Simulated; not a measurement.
# V_Cl-Be_Ac (0) in a 48-atom cell of AcCl3 (P6_3/m)

One charge state (0) of a complex in AcCl3 (P6_3/m), run in a cell of 48 host atoms with 1 site emptied and Be put on another atom's site.

Calculated with an electronic-structure code; plane-wave PAW DFT, PBEsol; relaxation and single points of a defect supercell.

**1. Starting point**

The cell holds 47 atoms: 11 Ac, 35 Cl and 1 Be. Its edges and angles: a = 13.170 Å, b = 13.170 Å, c = 8.994 Å, α = 90.0°, β = 90.0°, γ = 120.0°. It derives from AcCl3 (space group P6_3/m). Nearest the centre at fractional (0.464, 0.413, 0.625): Be29 at 1.50 Å, Cl20 at 2.86 Å, Cl44 at 2.86 Å, Cl8 at 2.91 Å, Cl32 at 2.91 Å, Ac27 at 3.80 Å, Ac3 at 3.80 Å, Cl38 at 3.81 Å.

Coordinates:

```xyz
47
Lattice="11.4055 6.5849 0.0000 -11.4055 6.5849 0.0000 0.0000 0.0000 8.9940" Properties=species:S:1:pos:R:3 pbc="T T T"
Ac   -3.8018    2.1950    3.3728
Ac    3.8018    2.1950    3.3728
Ac    0.0000    8.7799    3.3728
Ac   -7.6036    4.3900    1.1243
Ac    0.0000    4.3900    1.1243
Ac    7.6036    4.3900    1.1243
Cl   -5.6104    4.5883    3.3728
Cl    1.9933    4.5883    3.3728
Cl   -1.8085   11.1733    3.3728
Cl   -2.9770    4.0204    1.1243
Cl    4.6267    4.0204    1.1243
Cl    0.8248   10.6054    1.1243
Cl    1.8085    1.9966    1.1243
Cl   -1.9933    8.5816    1.1243
Cl    5.6104    8.5816    1.1243
Cl   -0.8248    2.5645    3.3728
Cl   -4.6267    9.1495    3.3728
Cl    2.9770    9.1495    3.3728
Cl   -8.7721    6.0170    3.3728
Cl   -1.1684    6.0170    3.3728
Cl    6.4352    6.0170    3.3728
Cl   -6.4352    7.1529    1.1243
Cl    1.1684    7.1529    1.1243
Cl    8.7721    7.1529    1.1243
Ac   -3.8018    2.1950    7.8698
Ac    3.8018    2.1950    7.8698
Ac    0.0000    8.7799    7.8698
Ac   -7.6036    4.3900    5.6213
Be    0.0000    4.3900    5.6213
Ac    7.6036    4.3900    5.6213
Cl   -5.6104    4.5883    7.8698
Cl    1.9933    4.5883    7.8698
Cl   -1.8085   11.1733    7.8698
Cl   -2.9770    4.0204    5.6213
Cl    4.6267    4.0204    5.6213
Cl    0.8248   10.6054    5.6213
Cl    1.8085    1.9966    5.6213
Cl   -1.9933    8.5816    5.6213
Cl    5.6104    8.5816    5.6213
Cl   -0.8248    2.5645    7.8698
Cl   -4.6267    9.1495    7.8698
Cl    2.9770    9.1495    7.8698
Cl   -8.7721    6.0170    7.8698
Cl   -1.1684    6.0170    7.8698
Cl    6.4352    6.0170    7.8698
Cl   -6.4352    7.1529    5.6213
Cl    8.7721    7.1529    5.6213
```

The host's dielectric constants go in as inputs: (3.43, 3.43, 3.72) for the electrons alone, (7.27, 7.27, 9.66) with the ions, from a response run on this crystal (DFPT, PBEsol) at that run's own cell.

The cell's shortest repeat is 9.0 Å.

**2. Geometry, PBEsol**

Random displacements of about 0.08 Å break the site symmetry at the start, so that the relaxation can reach a distorted minimum if there is one. Forces are taken at one point at (¼, ¼, ¼).

q0.relax/input.yaml reads:

```yaml
crystal:
  lattice:
    - [11.40546705, 6.58494953, 0.0]
    - [-11.4054671, 6.58494944, 0.0]
    - [0.0, 0.0, 4.49702315]
  atoms:
    - { symbol: Ac, position: [0.0, 0.33333333, 0.75] }
    - { symbol: Ac, position: [0.33333333, 0.0, 0.75] }
    - { symbol: Ac, position: [0.66666667, 0.66666667, 0.75] }
    - { symbol: Ac, position: [0.0, 0.66666667, 0.25] }
    - { symbol: Ac, position: [0.33333333, 0.33333333, 0.25] }
    - { symbol: Ac, position: [0.66666667, 0.0, 0.25] }
    - { symbol: Cl, position: [0.10244526, 0.59434648, 0.75] }
    - { symbol: Cl, position: [0.43577859, 0.26101315, 0.75] }
    - { symbol: Cl, position: [0.76911192, 0.92767981, 0.75] }
    - { symbol: Cl, position: [0.17476544, 0.43577859, 0.25] }
    - { symbol: Cl, position: [0.50809878, 0.10244526, 0.25] }
    - { symbol: Cl, position: [0.84143211, 0.76911192, 0.25] }
    - { symbol: Cl, position: [0.23088808, 0.07232019, 0.25] }
    - { symbol: Cl, position: [0.56422141, 0.73898685, 0.25] }
    - { symbol: Cl, position: [0.89755474, 0.40565352, 0.25] }
    - { symbol: Cl, position: [0.15856789, 0.23088808, 0.75] }
    - { symbol: Cl, position: [0.49190122, 0.89755474, 0.75] }
    - { symbol: Cl, position: [0.82523456, 0.56422141, 0.75] }
    - { symbol: Cl, position: [0.07232019, 0.84143211, 0.75] }
    - { symbol: Cl, position: [0.40565352, 0.50809878, 0.75] }
    - { symbol: Cl, position: [0.73898685, 0.17476544, 0.75] }
    - { symbol: Cl, position: [0.26101315, 0.82523456, 0.25] }
    - { symbol: Cl, position: [0.59434648, 0.49190122, 0.25] }
    - { symbol: Cl, position: [0.92767981, 0.15856789, 0.25] }
  supercell: [1, 1, 2]
  defects: [{ vacancy: 46 }, { substitution: { at: 28, symbol: Be } }]
basis:
  ecutwfc: 420
  xc_grid: 2
hamiltonian:
  xc: pbesol
kpoints:
  mp_grid: { grid: [1, 1, 1], shift: [0.25, 0.25, 0.25] }
scf:
  occupations: { method: fixed }
  max_iter: 60
output:
  forces: true
  charged_corrections:
    epsilon: [3.43, 3.43, 3.72]
    static_epsilon: [7.27, 7.27, 9.66]
    defect_position: [0.46384, 0.412617, 0.625]
relax:
  f_tol: 0.02
  max_steps: 80
  random_displacement: { amplitude: 0.08, seed: 6677 }
checkpoint:
  write: "../q0.relax.run"
  compress: false
  write_wavefunctions: true
  write_every: 100000
```

Command:

```console
> dft run input.yaml --threads 4 --pin off --max-ram 7536MiB --backend cpu --events-out ev --progress --plain --runs-dir out
```

Numbers of over 12 decimals in the logs are rounded to 6 here.

What it wrote:

```text
[... repeated set-up lines and file paths are left out, and long positions are rounded to six places ...]
Warning: basis.ecutwfc = 420 eV is below the records' recommended 590 eV, and the density's cutoff is lower with it unless basis.ecutrho_ratio is high enough to keep the records' density cutoff: compare with a run at a higher cutoff
Engine: dft, aarch64-unknown-linux-gnu
Pseudopotentials: kind: paw
Pseudopotential: Ac, paw, valence charge 21, recommended cutoff 590 eV (normal), Ac.paw
Pseudopotential: Cl, paw, valence charge 7, recommended cutoff 420 eV (normal), Cl.paw
Pseudopotential: Be, paw, valence charge 2, recommended cutoff 420 eV (normal), Be.paw
Functional definition: PBEsol
  exchange = pbesol_x
  correlation = pbesol_c
Crystal: 47 atoms, lattice volume = 1350.985 Å³
Basis set: ecut = 420 eV, 26359 PW (Γ), exchange–correlation on 200×200×144 points (8 copies of the dense FFT grid, shifted against one another)
Bands: 287, of which v1, the nominal top of the filled ones, is band 239 counted from 1 (238 counted from 0)
Symmetry: 1 space group operations
k-points: 1
Non-local potential: Ac, projectors of the file, l = 0: 3, l = 1: 3, l = 2: 3, l = 3: 3
Non-local potential: Cl, projectors of the file, l = 0: 2, l = 1: 2, l = 2: 2
Non-local potential: Be, projectors of the file, l = 0: 2, l = 1: 2, l = 2: 1
PAW form: soft (Blöchl's): semilocal exchange-correlation on the pseudo side does not see the compensation charge
PAW frozen core: Ac, regenerated for the run's functional, and the local potential with it (the file was generated under x = pbe(κ = 0.804, μ = 0.219515), c = pbe(β = 0.066725))
PAW frozen core: Cl, regenerated for the run's functional, and the local potential with it (the file was generated under x = pbe(κ = 0.804, μ = 0.219515), c = pbe(β = 0.066725))
PAW frozen core: Be, regenerated for the run's functional, and the local potential with it (the file was generated under x = pbe(κ = 0.804, μ = 0.219515), c = pbe(β = 0.066725))
PAW one-centre angular grid: Ac, 590 points (default); XC on 64 Gauss nodes
PAW one-centre angular grid: Cl, 110 points (default); XC on 64 Gauss nodes
PAW one-centre angular grid: Be, 110 points (default); XC on 64 Gauss nodes
Initial density: superposition of atomic densities (chi_scale 0.1, normalization cell, long waves kept (reshape's long-wave potential 0.42 eV rms))
Initial wavefunctions: pseudopotential atomic-orbital guess
Functional: x = pbesol(κ = 0.804, μ = 0.123457), c = pbesol(β = 0.046)
SCF iter   1: F=—  HF=-211827.878985 eV  |F-HF|=—  |Δ(HF+E_count)|=         —  Δρ=7.79e-2  dr2=2.59e2  ethr=3.10e-3  ⟨swp⟩=20.0  Hψ=2212  notcnv=0  defer=46
preconditioner: auto → Resta (q_TF=auto, 2.294 Å⁻¹)  ε∞=4.2  [insulator: Δε(μ)=0.272 eV  Ē_g=10.539 eV  n_scr=258 (ndim 8)  ℏωp=18.8 eV  f_vac=0.097  ε∞_Penn≈4.2  vacuum switching on, ρ_ref=8.1e-3 e/Å³]
SCF iter   2: F=—  HF=-211769.446737 eV  |F-HF|=—  |Δ(HF+E_count)|=    5.84e1  Δρ=2.10e-2  dr2=1.13e1  ethr=3.10e-3  ⟨swp⟩=7.0  Hψ=679  notcnv=0  defer=46
SCF iter   3: F=—  HF=-211767.741243 eV  |F-HF|=—  |Δ(HF+E_count)|=    1.71e0  Δρ=1.04e-2  dr2=2.50e0  ethr=2.36e-3  ⟨swp⟩=4.0  Hψ=704  notcnv=0  defer=46
SCF iter   4: F=—  HF=-211768.045208 eV  |F-HF|=—  |Δ(HF+E_count)|=   3.04e-1  Δρ=2.51e-3  dr2=1.23e-1  ethr=5.22e-4  ⟨swp⟩=5.0  Hψ=598  notcnv=0  defer=46
SCF iter   5: F=—  HF=-211768.317198 eV  |F-HF|=—  |Δ(HF+E_count)|=   2.72e-1  Δρ=6.91e-4  dr2=8.81e-3  ethr=2.57e-5  ⟨swp⟩=6.0  Hψ=758  notcnv=0  defer=46
SCF iter   6: F=—  HF=-211768.370007 eV  |F-HF|=—  |Δ(HF+E_count)|=   5.28e-2  Δρ=2.32e-4  dr2=1.18e-3  ethr=1.84e-6  ⟨swp⟩=6.0  Hψ=456  notcnv=0  defer=46
SCF iter   7: F=—  HF=-211768.385947 eV  |F-HF|=—  |Δ(HF+E_count)|=   1.59e-2  Δρ=8.38e-5  dr2=1.32e-4  ethr=2.46e-7  ⟨swp⟩=4.0  Hψ=420  notcnv=0  defer=46
SCF iter   8: F=—  HF=-211768.391403 eV  |F-HF|=—  |Δ(HF+E_count)|=   5.46e-3  Δρ=2.46e-5  dr2=1.00e-5  ethr=2.77e-8  ⟨swp⟩=3.0  Hψ=452  notcnv=0  defer=46
SCF iter   9: F=—  HF=-211768.391926 eV  |F-HF|=—  |Δ(HF+E_count)|=   5.23e-4  Δρ=7.75e-6  dr2=1.17e-6  ethr=2.09e-9  ⟨swp⟩=5.0  Hψ=961  notcnv=0
SCF iter  10: F=-211768.391959 eV  HF=-211768.391954 eV  |F-HF|=4.71e-6  |Δ(HF+E_count)|=   2.80e-5  Δρ=2.92e-6  dr2=1.46e-7  ethr=2.44e-10  ⟨swp⟩=2.0  Hψ=814  notcnv=0
SCF 1 converged in 10 iterations: F = -211768.391959 eV  dr2 = 1.46e-7
  greatest PAW one-centre occupation: 0.994 electrons in one spin orbital (limit 2), on the Ac atom at site 26 (counted from 0), in its partial waves of l = 2
relax step   1: F+E_penalty+E_count = -211768.39195920 eV  Δ(F+E_penalty+E_count) = +0.000e0 eV  max|allowed force component| = 1.104e0 eV/Å  Δτ_max = 0.0000 Å  (10 SCF iters, dr2 threshold 1.00e-5 eV, accepted)
[... the SCF cycles and remarks between the steps are left out from here to the last step ...]
relax step   2: F+E_penalty+E_count = -211769.74114246 eV  Δ(F+E_penalty+E_count) = -1.349e0 eV  max|allowed force component| = 6.267e-1 eV/Å  Δτ_max = 0.1950 Å  (8 SCF iters, dr2 threshold 7.62e-5 eV, accepted)
relax step   3: F+E_penalty+E_count = -211770.37803618 eV  Δ(F+E_penalty+E_count) = -6.369e-1 eV  max|allowed force component| = 9.315e-1 eV/Å  Δτ_max = 0.1995 Å  (7 SCF iters, dr2 threshold 2.45e-5 eV, accepted)
relax step   4: F+E_penalty+E_count = -211770.80636255 eV  Δ(F+E_penalty+E_count) = -4.283e-1 eV  max|allowed force component| = 1.169e0 eV/Å  Δτ_max = 0.1951 Å  (7 SCF iters, dr2 threshold 1.00e-4 eV, accepted)
relax step   5: F+E_penalty+E_count = -211771.12345142 eV  Δ(F+E_penalty+E_count) = -3.171e-1 eV  max|allowed force component| = 6.088e-1 eV/Å  Δτ_max = 0.1952 Å  (6 SCF iters, dr2 threshold 1.00e-4 eV, accepted)
relax step   6: F+E_penalty+E_count = -211771.44809174 eV  Δ(F+E_penalty+E_count) = -3.246e-1 eV  max|allowed force component| = 8.929e-1 eV/Å  Δτ_max = 0.1957 Å  (6 SCF iters, dr2 threshold 1.00e-4 eV, accepted)
relax step   7: F+E_penalty+E_count = -211771.79918672 eV  Δ(F+E_penalty+E_count) = -3.511e-1 eV  max|allowed force component| = 8.235e-1 eV/Å  Δτ_max = 0.1952 Å  (7 SCF iters, dr2 threshold 1.00e-4 eV, accepted)
relax step   8: F+E_penalty+E_count = -211772.07411646 eV  Δ(F+E_penalty+E_count) = -2.749e-1 eV  max|allowed force component| = 5.187e-1 eV/Å  Δτ_max = 0.1951 Å  (7 SCF iters, dr2 threshold 1.00e-4 eV, accepted)
relax step   9: F+E_penalty+E_count = -211772.36244986 eV  Δ(F+E_penalty+E_count) = -2.883e-1 eV  max|allowed force component| = 5.620e-1 eV/Å  Δτ_max = 0.1971 Å  (7 SCF iters, dr2 threshold 1.00e-4 eV, accepted)
relax step  10: F+E_penalty+E_count = -211772.59735599 eV  Δ(F+E_penalty+E_count) = -2.349e-1 eV  max|allowed force component| = 6.199e-1 eV/Å  Δτ_max = 0.2000 Å  (7 SCF iters, dr2 threshold 1.00e-4 eV, accepted)
relax step  11: F+E_penalty+E_count = -211772.76048171 eV  Δ(F+E_penalty+E_count) = -1.631e-1 eV  max|allowed force component| = 4.758e-1 eV/Å  Δτ_max = 0.1949 Å  (7 SCF iters, dr2 threshold 1.00e-4 eV, accepted)
relax step  12: F+E_penalty+E_count = -211772.87784033 eV  Δ(F+E_penalty+E_count) = -1.174e-1 eV  max|allowed force component| = 3.239e-1 eV/Å  Δτ_max = 0.2000 Å  (7 SCF iters, dr2 threshold 1.00e-4 eV, accepted)
relax step  13: F+E_penalty+E_count = -211772.91750330 eV  Δ(F+E_penalty+E_count) = -3.966e-2 eV  max|allowed force component| = 1.688e-1 eV/Å  Δτ_max = 0.1423 Å  (7 SCF iters, dr2 threshold 4.86e-5 eV, accepted)
relax step  14: F+E_penalty+E_count = -211772.92566965 eV  Δ(F+E_penalty+E_count) = -8.166e-3 eV  max|allowed force component| = 6.241e-2 eV/Å  Δτ_max = 0.0621 Å  (6 SCF iters, dr2 threshold 7.73e-6 eV, accepted)
relax step  15: F+E_penalty+E_count = -211772.92845633 eV  Δ(F+E_penalty+E_count) = -2.787e-3 eV  max|allowed force component| = 2.798e-2 eV/Å  Δτ_max = 0.0298 Å  (6 SCF iters, dr2 threshold 5.33e-7 eV, accepted)
relax step  16: F+E_penalty+E_count = -211772.92894755 eV  Δ(F+E_penalty+E_count) = -4.912e-4 eV  max|allowed force component| = 2.818e-2 eV/Å  Δτ_max = 0.0089 Å  (5 SCF iters, accepted)
SCF iter   1: F=—  HF=-211772.929241 eV  |F-HF|=—  |Δ(HF+E_count)|=         —  Δρ=1.91e-4  dr2=7.07e-4  ethr=1.34e-6  ⟨swp⟩=6.0  Hψ=676  notcnv=0  defer=46
SCF iter   2: F=—  HF=-211772.929009 eV  |F-HF|=—  |Δ(HF+E_count)|=   2.32e-4  Δρ=8.46e-5  dr2=8.19e-5  ethr=1.48e-7  ⟨swp⟩=2.0  Hψ=542  notcnv=0  defer=46
SCF iter   3: F=—  HF=-211772.929092 eV  |F-HF|=—  |Δ(HF+E_count)|=   8.34e-5  Δρ=2.23e-5  dr2=3.45e-6  ethr=1.71e-8  ⟨swp⟩=2.0  Hψ=475  notcnv=0  defer=45
SCF iter   4: F=—  HF=-211772.929146 eV  |F-HF|=—  |Δ(HF+E_count)|=   5.44e-5  Δρ=3.26e-6  dr2=1.37e-7  ethr=7.22e-10  ⟨swp⟩=2.0  Hψ=482  notcnv=0  defer=45
SCF iter   5: F=-211772.929152 eV  HF=-211772.929152 eV  |F-HF|=7.04e-7  |Δ(HF+E_count)|=   5.44e-6  Δρ=1.00e-6  dr2=1.62e-8  ethr=2.09e-11  ⟨swp⟩=5.0  Hψ=904  notcnv=0
SCF 17 converged in 5 iterations: F = -211772.929152 eV  dr2 = 1.62e-8
relax step  17: F+E_penalty+E_count = -211772.92915249 eV  Δ(F+E_penalty+E_count) = -2.049e-4 eV  max|allowed force component| = 2.917e-3 eV/Å  Δτ_max = 0.0047 Å  (5 SCF iters, accepted)
NSCF: frozen V_eff on 1 k-points
the band table was solved once a step of the walk had ended and its energy, with any forces and stress, was formed, with the checks that follow a solve (1519 applications of the Hamiltonian). They found nothing against the state; [...]
SCF converged after 5 iterations
Free energy (F): -211772.929152 eV
Harris-Foulkes:  -211772.929152 eV  (|F-HF|=7.04e-7)
Internal energy: -211772.929152 eV  (E = F + TS)
E sigma→0 (E₀):  -211772.929152 eV
Fermi energy:    4.598685 eV
--- Per-component energies (eV) ---
  E_band       = -8626.006602
  E_kinetic    = 10034.955330
  E_local      = -57898.389472  (includes V_loc(G=0)·N_el)
  E_nonlocal   = 8001.015825
  E_hartree    = 21347.809036
  E_xc         = -10492.647905
  E_vxc        = -6746.752916  (∫ρ·V_xc dr)
  E_paw        = -148785.754430  (= ΣΔE_a)
  E_vpaw       = -4713.269079  (= ΣTr[D̂ρ^β])
  E_aug_tail   = 0.815394  (compensation charges beyond the density's cutoff)
  E_ewald      = -33986.103484
  E_core_change = 5.370553  (= ΣΔE_core)
  E_smearing   = -0.000000  (= −TS)
  E_closure    = -0.000000  (closes the sum)
  Σ components = -211772.929152   (vs F -211772.929152, Δ=0.00e0)
--- Forces (eV/Å), atoms counted from 1 ---
  atom   1  Ac     0.00016987    -0.00043419     0.00006835
  atom   2  Ac     0.00069210    -0.00162898    -0.00026656
  atom   3  Ac    -0.00043775     0.00222719     0.00150051
  [... 4 atoms left out ...]
  atom   8  Cl    -0.00035911    -0.00179147     0.00120457
  [... 11 atoms left out ...]
  atom  20  Cl     0.00057051    -0.00017273    -0.00128571
  [... 6 atoms left out ...]
  atom  27  Ac     0.00001699     0.00180617    -0.00222787
  [... 1 atom left out ...]
  atom  29  Be    -0.00074374     0.00280586    -0.00142799
  [... 2 atoms left out ...]
  atom  32  Cl    -0.00226836     0.00126831     0.00058003
  [... 1 atom left out ...]
  atom  34  Cl    -0.00076117    -0.00003316     0.00034940
  [... 2 atoms left out ...]
  atom  37  Cl     0.00054401    -0.00074242     0.00022984
  atom  38  Cl     0.00005697    -0.00071222     0.00018379
  [... 5 atoms left out ...]
  atom  44  Cl    -0.00054316    -0.00064234     0.00016092
  [... 3 atoms left out ...]
  max |Σ_I F_I| component: 8.11e-5 eV/Å
--- Band table (eV) ---
  k-point 0: bands = ["-67.7863", "-67.7848", "-67.7746", "-67.7669", [... 279 left out ...] "11.2132", "11.2322", "11.2739", "11.2915"]
--- Relaxed structure (17 steps of the walk, 17 accepted, 0 SCFs on fresh bases) ---
  F+E_penalty+E_count = -211772.92915249 eV   max|allowed force component| = 2.917e-3 eV/Å
  atoms:
    - { symbol: Ac, position: [-2.8165108591521326e-5, 0.341672, 0.384992] }
    - { symbol: Ac, position: [0.332617, -0.014047, 0.375078] }
    - { symbol: Ac, position: [0.665120, 0.673840, 0.365422] }
    [... 4 atoms left out ...]
    - { symbol: Cl, position: [0.424880, 0.255799, 0.397309] }
    [... 11 atoms left out ...]
    - { symbol: Cl, position: [0.421552, 0.507324, 0.370125] }
    [... 6 atoms left out ...]
    - { symbol: Ac, position: [0.668815, 0.676473, 0.886036] }
    [... 1 atom left out ...]
    - { symbol: Be, position: [0.272634, 0.205010, 0.483789] }
    [... 2 atoms left out ...]
    - { symbol: Cl, position: [0.440059, 0.256048, 0.880634] }
    [... 1 atom left out ...]
    - { symbol: Cl, position: [0.165589, 0.437046, 0.624147] }
    [... 2 atoms left out ...]
    - { symbol: Cl, position: [0.215446, 0.071078, 0.613779] }
    - { symbol: Cl, position: [0.568107, 0.739148, 0.626920] }
    [... 5 atoms left out ...]
    - { symbol: Cl, position: [0.424232, 0.514423, 0.866478] }
    [... 3 atoms left out ...]
```

Elapsed: 4.8 min, on 4 threads of Arm Neoverse V2, shared host; peak memory 3.3 GiB.

The steps of the relaxation:

| step | energy less that of the first step (eV) | largest force component (eV/Å) |
| --- | --- | --- |
| 1 | 0.0000 | 1.1045 |
| 2 | -1.3492 | 0.6267 |
| 3 | -1.9861 | 0.9315 |
| 4 | -2.4144 | 1.1694 |
| 5 | -2.7315 | 0.6088 |
| 6 | -3.0561 | 0.8929 |
| 7 | -3.4072 | 0.8235 |
| 8 | -3.6822 | 0.5187 |
| 9 | -3.9705 | 0.5620 |
| 10 | -4.2054 | 0.6199 |
| 11 | -4.3685 | 0.4758 |
| 12 | -4.4859 | 0.3239 |
| 13 | -4.5255 | 0.1688 |
| 14 | -4.5337 | 0.0624 |
| 15 | -4.5365 | 0.0280 |
| 16 | -4.5370 | 0.0282 |
| 17 | -4.5372 | 0.0029 |

The atoms that moved most (Å, from the sites as typed, ahead of the random displacement, the mean shift of all atoms taken out):

| atom | dx | dy | dz | length |
| --- | --- | --- | --- | --- |
| Be29 | 0.771 | -1.238 | -1.268 | 1.933 |
| Ac5 | -0.026 | 0.147 | -0.184 | 0.237 |
| Cl8 | -0.065 | -0.099 | 0.202 | 0.234 |
| Cl44 | 0.140 | 0.171 | -0.075 | 0.233 |
| Cl20 | 0.190 | 0.107 | -0.042 | 0.222 |
| Cl37 | -0.162 | -0.103 | -0.099 | 0.216 |
| Ac2 | 0.152 | -0.090 | 0.002 | 0.177 |
| Ac27 | -0.087 | 0.086 | 0.101 | 0.159 |

The largest force component ends at 0.0029 eV/Å, within the tolerance of 0.02 eV/Å. The energy fell by 4.54 eV, counted from the randomly displaced start.

Neighbours of the ideal centre at the end:

| atom | distance (Å) |
| --- | --- |
| Cl44 | 2.736 |
| Cl8 | 2.768 |
| Cl20 | 2.796 |
| Be29 | 2.923 |
| Cl32 | 2.998 |
| Cl38 | 3.804 |
| Ac3 | 3.898 |
| Ac27 | 3.936 |

[end of part 1 of 2]

[Logs are printed without paths, hosts, clocks, repeated set-up lines and the standing remarks that a program may print on its own settings, such as how far it seeks lower states.]

[Hosts, paths, dates, database ids (printed as entryN), source tags and the programs' standing remarks are cut or masked in the printed files.]

[A defect's name tells the site on which it was built; relaxed atoms can leave that site.]

[For some hosts the program warned that the k-mesh of the response run may be too coarse for force constants and the static dielectric constant; such warnings are not shown here.]
